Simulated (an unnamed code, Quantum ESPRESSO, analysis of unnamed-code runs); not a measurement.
# Migration in Al2ZnS4 (Fd-3m): V_S hop (3.3 Å), charge +2 (Quantum ESPRESSO), part 2 of 2

How high is the barrier when S changes place in Al2ZnS4 (Fd-3m)? The case: V_S hop (3.3 Å), charge +2, in a cell of 56 host atoms with 1 S taken out.

Quantum ESPRESSO 7.5; Quantum ESPRESSO plane-wave DFT, PBEsol, GBRV 1.5 PBEsol potentials; nudged elastic band between two relaxed defect structures at fixed charge in a uniform background.

So far. Step 2 (Relaxation of the start point, charge +2): The forces met the threshold at once, with a largest force component of 0.014 eV/Å, so no atom was moved.

## (3) Relaxation of the end point, charge +2

Level of this step: Quantum ESPRESSO plane-wave DFT, PBEsol, GBRV 1.5 PBEsol potentials; relaxation of all atoms of a defect supercell at fixed charge in a uniform background (Quantum ESPRESSO).

The end point is relaxed in the same cell and settings, so that the two energies compare. It starts from the unnamed code's end point.

pw.in

```
&CONTROL
  calculation = 'relax'
  prefix = 'pwscf'
  outdir = './tmp'
  pseudo_dir = './pseudo'
  tprnfor = .true.
  disk_io = 'low'
  nstep = 70
  forc_conv_thr = 0.00078
  etot_conv_thr = 0.0001
/
&SYSTEM
  ibrav = 0
  nat = 55
  ntyp = 3
  ecutwfc = 40
  ecutrho = 324
  nbnd = 200
  occupations = 'fixed'
  tot_charge = 2
  nosym = .true.
/
&ELECTRONS
  conv_thr = 6d-08
  electron_maxstep = 100
  mixing_beta = 0.5
/
&IONS
  ion_dynamics = 'bfgs'
/
ATOMIC_SPECIES
Al    26.9815 al_pbesol_v1.uspp.F.UPF
Zn    65.3800 zn_pbesol_v1.uspp.F.UPF
S     32.0600 s_pbesol_v1.4.uspp.F.UPF
CELL_PARAMETERS angstrom
   9.9740448050    0.0000000000    0.0000000000
   0.0000000000    9.9740448050    0.0000000000
   0.0000000000    0.0000000000    9.9740448050
ATOMIC_POSITIONS crystal
Al     0.3741562198    0.3753166698    0.6258250297
Al     0.3698366398    0.8757837796    0.1252583399
[... 3 atom lines left out ...]
Al     0.3419194298    0.6230970997    0.3780831998
[... 5 atom lines left out ...]
Al     0.6220390697    0.6231328697    0.6578491097
[... 2 atom lines left out ...]
Al     0.6221185397    0.3428001298    0.3779013698
[... 2 atom lines left out ...]
Zn     0.2513562499    0.7530024896    0.7499345996
[... 4 atom lines left out ...]
Zn     0.4930613198   -0.0069769800    0.5061453597
[... 5 atom lines left out ...]
S      0.3658047698    0.8598386296    0.3665350998
[... 2 atom lines left out ...]
S      0.3895426898    0.3904519098    0.3833500598
[... 4 atom lines left out ...]
S      0.3660157998    0.6344926697    0.1411941899
[... 5 atom lines left out ...]
S      0.6336551797    0.8602275196    0.6339783997
[... 6 atom lines left out ...]
S      0.6168692797    0.3896011998    0.6111502697
[... 4 atom lines left out ...]
S      0.3885338198    0.6179873597    0.6113407497
K_POINTS crystal
1
0.25 0.25 0.25 1.0
```

Command:

```console
$ OMP_NUM_THREADS=1 mpirun -n 16 pw.x -in pw.in > pw.out
```

Output:

```text
[shortened: banners, details of potentials and solvers, and blank lines are left out]
[banner, memory and clock lines left out]
     one sub-group per band group will be used
     bravais-lattice index     =            0
     lattice parameter (alat)  =      18.8482  a.u.
     unit-cell volume          =    6695.9245 (a.u.)^3
     number of atoms/cell      =           55
     number of atomic types    =            3
     number of electrons       =       392.00
     number of Kohn-Sham states=          200
     kinetic-energy cutoff     =      40.0000  Ry
     charge density cutoff     =     324.0000  Ry
     scf convergence threshold =      6.0E-08
     mixing beta               =       0.5000
     number of iterations used =            8  plain     mixing
     energy convergence thresh.=      1.0E-04
     force convergence thresh. =      7.8E-04
     Exchange-correlation= SLA  PW   PSX  PSC
                           (   1   4  10   8   0   0   0)
     nstep                     =           70
     crystal axes: (cart. coord. in units of alat)
               a(1) = (   1.000000   0.000000   0.000000 )
               a(2) = (   0.000000   1.000000   0.000000 )
               a(3) = (   0.000000   0.000000   1.000000 )
     PseudoPot. # 1 for Al read from file:
     al_pbesol_v1.uspp.F.UPF
     Pseudo is Ultrasoft + core correction, Zval =  3.0
[...]
PseudoPot. # 2 for Zn read from file:
     zn_pbesol_v1.uspp.F.UPF
     Pseudo is Ultrasoft, Zval = 20.0
[...]
PseudoPot. # 3 for S  read from file:
     s_pbesol_v1.4.uspp.F.UPF
     Pseudo is Ultrasoft + core correction, Zval =  6.0
[...]
atomic species   valence    mass     pseudopotential
     Al                3.00    26.98150     Al( 1.00)
     Zn               20.00    65.38000     Zn( 1.00)
     S                 6.00    32.06000     S ( 1.00)
     No symmetry found
     site n.     atom                  positions (alat units)
         1        Al     tau(   1) = (   0.3741562   0.3753167   0.6258250  )
         2        Al     tau(   2) = (   0.3698366   0.8757838   0.1252583  )
         3        Al     tau(   3) = (   0.8747692   0.3705831   0.1252268  )
         4        Al     tau(   4) = (   0.8750065   0.8760248   0.6302899  )
         5        Al     tau(   5) = (   0.3741320   0.1255423   0.8754925  )
         6        Al     tau(   6) = (   0.3419194   0.6230971   0.3780832  )
         7        Al     tau(   7) = (   0.8777352   0.1259123   0.3759978  )
         8        Al     tau(   8) = (   0.8774221   0.6249124   0.8749553  )
[...]
number of k points=     1
                       cart. coord. in units 2pi/alat
        k(    1) = (   0.2500000   0.2500000   0.2500000), wk =   2.0000000
     Dense  grid:   659439 G-vectors     FFT dimensions: ( 108, 108, 108)
     Smooth grid:   228487 G-vectors     FFT dimensions: (  75,  75,  75)
     starting charge     393.9602, renormalised to     392.0000
     Self-consistent Calculation
     iteration #  1     ecut=    40.00 Ry     beta= 0.50
     total energy              =   -4545.70761845 Ry
     estimated scf accuracy    <       2.26447202 Ry
     iteration #  2     ecut=    40.00 Ry     beta= 0.50
     total energy              =   -4546.12790111 Ry
     estimated scf accuracy    <       0.19587649 Ry
     iteration #  3     ecut=    40.00 Ry     beta= 0.50
     total energy              =   -4546.16063269 Ry
     estimated scf accuracy    <       0.07241969 Ry
[...]
estimated scf accuracy    <       0.00000638 Ry
     iteration # 11     ecut=    40.00 Ry     beta= 0.50
     total energy              =   -4546.17149301 Ry
     estimated scf accuracy    <       0.00000021 Ry
     iteration # 12     ecut=    40.00 Ry     beta= 0.50
     total energy              =   -4546.17149299 Ry
     estimated scf accuracy    <       0.00000011 Ry
     iteration # 13     ecut=    40.00 Ry     beta= 0.50
     End of self-consistent calculation
          k = 0.2500 0.2500 0.2500 ( 28600 PWs)   bands (ev):
  -118.6814-118.3004-118.3004-118.2984-118.2602-118.2529-118.2520-118.2222
   -73.0763 -72.9783 -72.9716 -72.6345 -72.6344 -72.6309 -72.6309 -72.6305
   -72.6255 -72.6236 -72.6207 -72.6206 -72.5983 -72.5873 -72.5862 -72.5846
   -72.5825 -72.5798 -72.5790 -72.5758 -72.5750 -72.5534 -72.5490 -72.5480
    -7.4269  -7.0905  -7.0787  -7.0047  -6.5995  -6.5822  -6.5413  -6.2406
    -6.0395  -6.0242  -5.9443  -5.8494  -5.7493  -5.7170  -5.6766  -5.6258
    -5.6030  -5.5771  -5.5476  -5.5135  -5.4310  -5.3939  -5.3633  -5.2915
    -5.2842  -5.2219  -5.2142  -5.1735  -5.1677  -5.1578  -5.1423  -0.3576
    -0.3422  -0.3320  -0.1415  -0.1290  -0.1248  -0.1020  -0.0775  -0.0595
[...]
highest occupied, lowest unoccupied level (ev):     6.2027    8.8281
!    total energy              =   -4546.17149301 Ry
     estimated scf accuracy    <          5.3E-09 Ry
     The total energy is the sum of the following terms:
     one-electron contribution =   -4159.67576731 Ry
     hartree contribution      =    2227.57911938 Ry
     xc contribution           =    -662.26885122 Ry
     ewald contribution        =   -1951.80599385 Ry
     convergence has been achieved in  13 iterations
     Forces acting on atoms (cartesian axes, Ry/au):
     atom    1 type  1   force =    -0.00011119   -0.00037167    0.00012451
     atom    2 type  1   force =    -0.00016457   -0.00008053   -0.00008468
     atom    3 type  1   force =     0.00015926   -0.00037474   -0.00016290
     atom    4 type  1   force =     0.00015336   -0.00003266    0.00007944
     atom    5 type  1   force =     0.00003020    0.00003321   -0.00010119
     atom    6 type  1   force =    -0.00011387    0.00003832   -0.00025260
     atom    7 type  1   force =     0.00018619    0.00001314   -0.00016303
     atom    8 type  1   force =     0.00010236   -0.00004330   -0.00018615
[...]
Total force =     0.002921     Total SCF correction =     0.000242
     BFGS Geometry Optimization
     Energy error            =      8.5E-06 Ry
     Gradient error          =      7.6E-04 Ry/Bohr
     bfgs converged in   1 scf cycles and   0 bfgs steps
     (criteria: energy <  1.0E-04 Ry, force <  7.8E-04 Ry/Bohr)
     End of BFGS Geometry Optimization
     Final energy             =   -4546.1714930059 Ry
Begin final coordinates
ATOMIC_POSITIONS (crystal)
Al               0.3741562198        0.3753166698        0.6258250297
Al               0.3698366398        0.8757837796        0.1252583399
Al               0.8747691696        0.3705830698        0.1252268099
Al               0.8750064596        0.8760247596        0.6302899297
Al               0.3741320398        0.1255423399        0.8754925396
Al               0.3419194298        0.6230970997        0.3780831998
Al               0.8777352496        0.1259123499        0.3759977998
Al               0.8774221096        0.6249123697        0.8749553396
[...]
End final coordinates
```

No atom moved by 0.005 Å in the relaxation.

Neighbours of S55 at the end:

| atom | distance (Å) |
| --- | --- |
| Zn18 | 2.366 |
| Al6 | 2.373 |
| Al12 | 2.375 |
| Al1 | 2.429 |
| S32 | 3.213 |
| S50 | 3.221 |
| S29 | 3.440 |
| S43 | 3.445 |

Read from the output:

```yaml
highest_filled_level: 6.203 eV
lowest_empty_level: 8.828 eV
r_m_s_move_of_the_farther_half_of_the_atoms: 0.05127 Å
largest_move_from_the_ideal_geometry_of_this_structure_a_common_shift_of_the_far_atoms_taken_out: 0.6609 Å
```

The forces met the threshold at once, with a largest force component of 0.020 eV/Å, so no atom was moved. The end lies within 1 meV of the start.

## (4) Nudged elastic band, charge +2

5 movable images are laid between the ends on the band that the unnamed code converged, shifted to this program's ends. Each image feels the true force across the path and a spring force along it. The highest image is set to climb to the top of the path.

This step: Quantum ESPRESSO plane-wave DFT, PBEsol, GBRV 1.5 PBEsol potentials; nudged elastic band between two relaxed defect structures at fixed charge in a uniform background.

neb.in

```
BEGIN
BEGIN_PATH_INPUT
&PATH
  restart_mode = 'from_scratch'
  string_method = 'neb'
  nstep_path = 45
  ds = 1.5
  opt_scheme = 'broyden'
  num_of_images = 7
  k_max = 0.3
  k_min = 0.2
  CI_scheme = 'auto'
  path_thr = 0.05
/
END_PATH_INPUT
BEGIN_ENGINE_INPUT
&CONTROL
  prefix = 'pwscf'
  outdir = './tmp'
  pseudo_dir = './pseudo'
  disk_io = 'low'
/
&SYSTEM
  ibrav = 0
  nat = 55
  ntyp = 3
  ecutwfc = 40
  ecutrho = 324
  nbnd = 200
  occupations = 'fixed'
  tot_charge = 2
  nosym = .true.
/
&ELECTRONS
  conv_thr = 6d-08
  electron_maxstep = 100
  mixing_beta = 0.5
/
ATOMIC_SPECIES
Al    26.9815 al_pbesol_v1.uspp.F.UPF
Zn    65.3800 zn_pbesol_v1.uspp.F.UPF
S     32.0600 s_pbesol_v1.4.uspp.F.UPF
CELL_PARAMETERS angstrom
   9.9740448050    0.0000000000    0.0000000000
   0.0000000000    9.9740448050    0.0000000000
   0.0000000000    0.0000000000    9.9740448050
BEGIN_POSITIONS
FIRST_IMAGE
ATOMIC_POSITIONS crystal
Al     0.3770161998    0.3427424498    0.6230172497
Al     0.3751858398    0.8786678596    0.1258727599
Al     0.8745862696    0.3749748098    0.1253979299
Al     0.8740568296    0.8784500596    0.6249661797
Al     0.3752039498    0.1259159099    0.8786349896
Al     0.3770168998    0.6230368897    0.3427214298
Al     0.8745765896    0.1254279799    0.3749507798
Al     0.8740409696    0.6249966097    0.8784037396
Al     0.1215322099    0.1256712199    0.6247880597
Al     0.1215053399    0.6248187197    0.1256356099
Al     0.6250364497    0.1255832199    0.1255586999
Al     0.6570560897    0.6231070697    0.6230696897
Al     0.1243082899    0.3706691098    0.8757134496
Al     0.1243221899    0.8757730396    0.3706317798
Al     0.6248725597    0.3750705098    0.3750163998
Al     0.6294617597    0.8760692996    0.8760234296
Zn     0.2479891599    0.2526525599    0.2526219199
Zn     0.2123038499    0.7890729796    0.7890291396
Zn     0.7489583896    0.2524314799    0.7527603196
Zn     0.7489649396    0.7528118496    0.2523812499
Zn    -0.0025123100    0.0014743800    0.0014409600
Zn     0.0060955500    0.4937414698    0.4937080298
Zn     0.5052464897   -0.0071685400    0.4939168298
Zn     0.5052347597    0.4939485798   -0.0071844200
S      0.3834953898    0.1193455899    0.1193033699
S      0.8808253096    0.1188706999    0.6163476097
S      0.8808099496    0.6163852097    0.1188300199
S      0.3656376198    0.3666653398    0.8597405396
S      0.3656431898    0.8597771096    0.3666343898
S      0.8646133696    0.3661548798    0.3661209998
S      0.8674703596    0.8654445496    0.8654154096
S      0.3824655298    0.3904200698    0.3903955198
S      0.3868146898    0.8872296296    0.8871947696
S      0.8844117896    0.3853361498    0.8843397996
S      0.8844088796    0.8843805396    0.3852971398
S      0.3658908998    0.1166388199    0.6338497697
S      0.3658940798    0.6338717097    0.1166335999
S      0.8656174496    0.1347938399    0.1347685199
S      0.8833215896    0.6341791097    0.6341488297
S      0.1401780599    0.3669778098    0.6344045497
S      0.1343616799    0.8657158796    0.1324717299
S      0.6334867697    0.3669322898    0.1352162099
S      0.6330872997    0.8601740496    0.6345944997
S      0.1343736599    0.1324928999    0.8656798296
S      0.1401837799    0.6344439997    0.3669420098
S      0.6334889397    0.1352533899    0.3668867398
S      0.6330807697    0.6346215697    0.8601369896
S      0.1159572899    0.3847295598    0.1157352899
S      0.1132401999    0.8860739796    0.6140020097
S      0.6102759697    0.3896283798    0.6176982697
S      0.6152156097    0.8840971296    0.1160907499
S      0.1159504199    0.1157821199    0.3847070898
S      0.1132329999    0.6140307497    0.8860406796
S      0.6152181197    0.1161344599    0.8840663696
S      0.6102754797    0.6177479597    0.3896075698
INTERMEDIATE_IMAGE
ATOMIC_POSITIONS crystal
Al     0.3811770978    0.3446304674    0.6188497327
Al     0.3720183612    0.8785398109    0.1244285575
[... 53 atom lines left out ...]
INTERMEDIATE_IMAGE
ATOMIC_POSITIONS crystal
Al     0.3848246580    0.3509334582    0.6148858211
Al     0.3702147399    0.8794437288    0.1238364618
[... 53 atom lines left out ...]
INTERMEDIATE_IMAGE
ATOMIC_POSITIONS crystal
Al     0.3882104951    0.3620189504    0.6111499306
Al     0.3691664435    0.8803661066    0.1234426928
[... 53 atom lines left out ...]
INTERMEDIATE_IMAGE
ATOMIC_POSITIONS crystal
Al     0.3867232140    0.3714082946    0.6126612723
Al     0.3685142104    0.8802212449    0.1237771494
[... 53 atom lines left out ...]
INTERMEDIATE_IMAGE
ATOMIC_POSITIONS crystal
Al     0.3819893820    0.3765500394    0.6175398517
Al     0.3682002025    0.8787563428    0.1239402661
[... 53 atom lines left out ...]
LAST_IMAGE
ATOMIC_POSITIONS crystal
Al     0.3741562198    0.3753166698    0.6258250319
Al     0.3698366398    0.8757837796    0.1252583421
[... 3 atom lines left out ...]
Al     0.3419194298    0.6230970997    0.3780832020
[... 5 atom lines left out ...]
Al     0.6220390697    0.6231328697    0.6578491119
[... 2 atom lines left out ...]
Al     0.6221185397    0.3428001298    0.3779013720
[... 4 atom lines left out ...]
Zn     0.7880288996    0.7886623196    0.2133370021
[... 2 atom lines left out ...]
Zn     0.4930613198   -0.0069769800    0.5061453619
[... 5 atom lines left out ...]
S      0.3658047698    0.8598386296    0.3665351020
[... 2 atom lines left out ...]
S      0.3895426898    0.3904519098    0.3833500620
[... 10 atom lines left out ...]
S      0.6336551797    0.8602275196    0.6339784019
[... 1 atom line left out ...]
S      0.1158743399    0.6339114597    0.3668461220
[... 4 atom lines left out ...]
S      0.6168692797    0.3896011998    0.6111502719
[... 4 atom lines left out ...]
S      0.3885338198    0.6179873597    0.6113407519
END_POSITIONS
K_POINTS crystal
1
0.25 0.25 0.25 1.0
END_ENGINE_INPUT
END
```

Command:

```console
$ OMP_NUM_THREADS=1 mpirun -n 16 neb.x -ni 4 -inp neb.in > neb.out
```

Output:

```text
[shortened: banners, details of potentials and solvers, and blank lines are left out]
[banner, memory and clock lines left out]
     path-images division:  nimage    =       4
     initial path length           =  7.6052 bohr
     initial inter-image distance  =  1.2675 bohr
     string_method                 =    neb
     restart_mode                  =    from_scratch
     opt_scheme                    =    broyden
     num_of_images                 =    7
     nstep_path                    =    45
     CI_scheme                     =    auto
     first_last_opt                =    F
     use_freezing                  =    F
     ds                            =    1.5000 a.u.
     k_max                         =    0.3000 a.u.
     k_min                         =    0.2000 a.u.
     path_thr                      =    0.0500 eV / A
     ------------------------------ iteration   1 ------------------------------
     activation energy (->) =   2.122746 eV
     activation energy (<-) =   2.122612 eV
     image        energy (eV)        error (eV/A)        frozen
         1     -61853.8143524            0.013852            T
         2     -61853.2826037            0.777539            F
         3     -61852.2921166            0.915703            F
         4     -61851.6916068            0.035340            F
         5     -61852.2951878            0.917535            F
         6     -61853.2852652            0.775190            F
         7     -61853.8142184            0.019499            T
     climbing image =  4
     path length          =  7.605 bohr
     inter-image distance =  1.268 bohr
     ------------------------------ iteration   2 ------------------------------
     activation energy (->) =   2.122456 eV
     activation energy (<-) =   2.122322 eV
     image        energy (eV)        error (eV/A)        frozen
         1     -61853.8143524            0.013852            T
         2     -61853.2426439            0.630484            F
         3     -61852.2444468            0.588122            F
         4     -61851.6918965            0.022266            F
         5     -61852.2473492            0.589764            F
         6     -61853.2454382            0.629653            F
         7     -61853.8142184            0.019499            T
     climbing image =  4
     path length          =  7.584 bohr
[...]
------------------------------ iteration   3 ------------------------------
     activation energy (->) =   2.122245 eV
     activation energy (<-) =   2.122111 eV
     image        energy (eV)        error (eV/A)        frozen
         1     -61853.8143524            0.013852            T
         2     -61853.1148189            0.065282            F
         3     -61852.1325982            0.090354            F
         4     -61851.6921071            0.022999            F
         5     -61852.1349733            0.088365            F
         6     -61853.1178393            0.065608            F
         7     -61853.8142184            0.019499            T
     climbing image =  4
     path length          =  7.542 bohr
[...]
------------------------------ iteration   4 ------------------------------
     activation energy (->) =   2.122184 eV
     activation energy (<-) =   2.122050 eV
     image        energy (eV)        error (eV/A)        frozen
         1     -61853.8143524            0.013852            T
         2     -61853.1160590            0.040232            F
         3     -61852.1383794            0.029511            F
         4     -61851.6921681            0.020443            F
         5     -61852.1406705            0.029860            F
         6     -61853.1189480            0.040906            F
         7     -61853.8142184            0.019499            T
     climbing image =  4
     path length          =  7.550 bohr
     inter-image distance =  1.258 bohr
     neb: convergence achieved in   4 iterations
```

The path, image by image:

| image | path (Å) | energy (eV) | S55: x, y, z (Å) |
| --- | --- | --- | --- |
| 0 | 0.000 | 0.0000 | 6.087, 6.161, 3.886 |
| 1 | 0.786 | 0.6983 | 5.735, 6.120, 4.235 |
| 2 | 1.435 | 1.6760 | 5.349, 6.002, 4.622 |
| 3 | 1.997 | 2.1222 | 4.981, 5.910, 4.990 |
| 4 | 2.560 | 1.6737 | 4.612, 6.002, 5.359 |
| 5 | 3.209 | 0.6954 | 4.225, 6.121, 5.745 |
| 6 | 3.995 | 0.0001 | 3.875, 6.164, 6.098 |

Numbers from this step:

* barrier forward: 2.122 eV
* barrier backward: 2.122 eV
* end less start: 1.34e-4 eV
* hop length: 3.128 Å

The band met its tolerance of 0.05 eV/Å after 4 iterations, with image 3 on top (the start counts as 0). S55, which moves farthest between the ends, has 1 Zn at 2.37 Å and 3 Al at 2.37 to 2.43 Å nearest at the start and 2 Al at 2.19 Å at the top.

## (5) Summary of results

| Property | Result |
| --- | --- |
| barrier forward | 2.12 eV |
| barrier backward | 2.12 eV |
| end less start | 0.00 eV |
| hop length | 3.13 Å |
| band iterations, as the log counts them | 4 |

The top of the band lies 2.12 eV above the start and 2.12 eV above the end, which are alike in energy and neighbours. With an assumed prefactor of 1e13 per second it gives one hop a second along this one path at about 820 K; whether such hops link up through the crystal wasn't checked. The order of the top as a saddle was not checked for all atoms, so a bent path could be lower. No image-charge correction is applied; it largely cancels along a path if the charge stays localised alike. What this leaves open: one k-point off the zone centre stands for the whole zone.

[Logs are printed without paths, hosts, clocks, repeated set-up lines and the standing remarks that a program may print on its own settings, such as how far it seeks lower states.]

[Hosts, paths, dates, database ids (printed as entryN), source tags and the programs' standing remarks are cut or masked in the printed files.]
